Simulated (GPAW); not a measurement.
Computed results, one entry a study.

**A GW chain in GPAW: ZnCdSe2 (P3m1)**

Symmetry: P3m1, No. 156, trigonal system. The conventional cell has a = 4.225 Å, b = 4.225 Å, c = 6.925 Å, α = 90.00°, β = 90.00°, γ = 120.00°. Zn has 4 Se at 2.48 to 2.55 Å nearest. Cd has 4 Se at 2.64 to 2.69 Å nearest. Nearest to Se lie 3 Zn at 2.55 Å and 1 Cd at 2.69 Å. Nearest to Se lie 1 Zn at 2.48 Å and 3 Cd at 2.64 Å. Farther neighbours and most contacts between anions are not listed.

```xyz
4
Lattice="4.2250 0.0000 0.0000 -2.1125 3.6589 0.0000 0.0000 0.0000 6.9253" Properties=species:S:1:pos:R:3 pbc="T T T"
Zn    0.0000    0.0000    0.0009
Cd    2.1125    1.2196    3.4428
Se    2.1125    1.2196    0.7517
Se    0.0000    0.0000    4.4474
```

```
method               : DFT, LDA, plane waves, PAW (and 1 further level or step)
program              : GPAW 26.7.0
settings of one run  : cutoff 600 eV, GPAW PAW setups 1.2.1 data release, 3×3×2 k-mesh, nbands 95
cost                 : 3 runs, 41 s in all on 4 MPI ranks of Arm Neoverse V2, shared host (the runs of this entry)
notes                : The cell and positions are those that the Materials Project relaxed with its own functionals (PBE, PBE+U or r2SCAN), kept fixed. Limits: no spin-orbit coupling. Bands and cutoff are finite, so the gap is not at the basis limit. The miss can reach some tenths of an eV and take either sign; the mesh is an error of its own. The 3×3×2 mesh is coarse for this cell, which bears on the long-range parts of exchange and screening.
LDA gap              : 0.39 eV, direct
G0W0 gap on the mesh : 1.34 eV
GW settings          : 3×3×2 mesh, 85 bands, screening to 50 eV, Godby-Needs plasmon pole
known limits         : not at the basis limit; no spin-orbit coupling; coarse k mesh
```

G0W0 moves the gap on the mesh from 0.39 eV to 1.34 eV (+0.95 eV), with Z of 0.78 and 0.80 at the edges. Only 1 of the mesh's irreducible points was corrected, so a valley elsewhere could overtake.

[Paths, hosts, dates, memory and timing lines, banners, echoed tables and standing remarks are left out of the program output.]

[Logs are printed without paths, hosts, clocks, repeated set-up lines and the standing remarks that a program may print on its own settings, such as how far it seeks lower states.]

[Runs of the session that timed out or met a known fault of the program may be left out.]

[Hosts, paths, dates, database ids (printed as entryN), source tags and the programs' standing remarks are cut or masked in the printed files.]
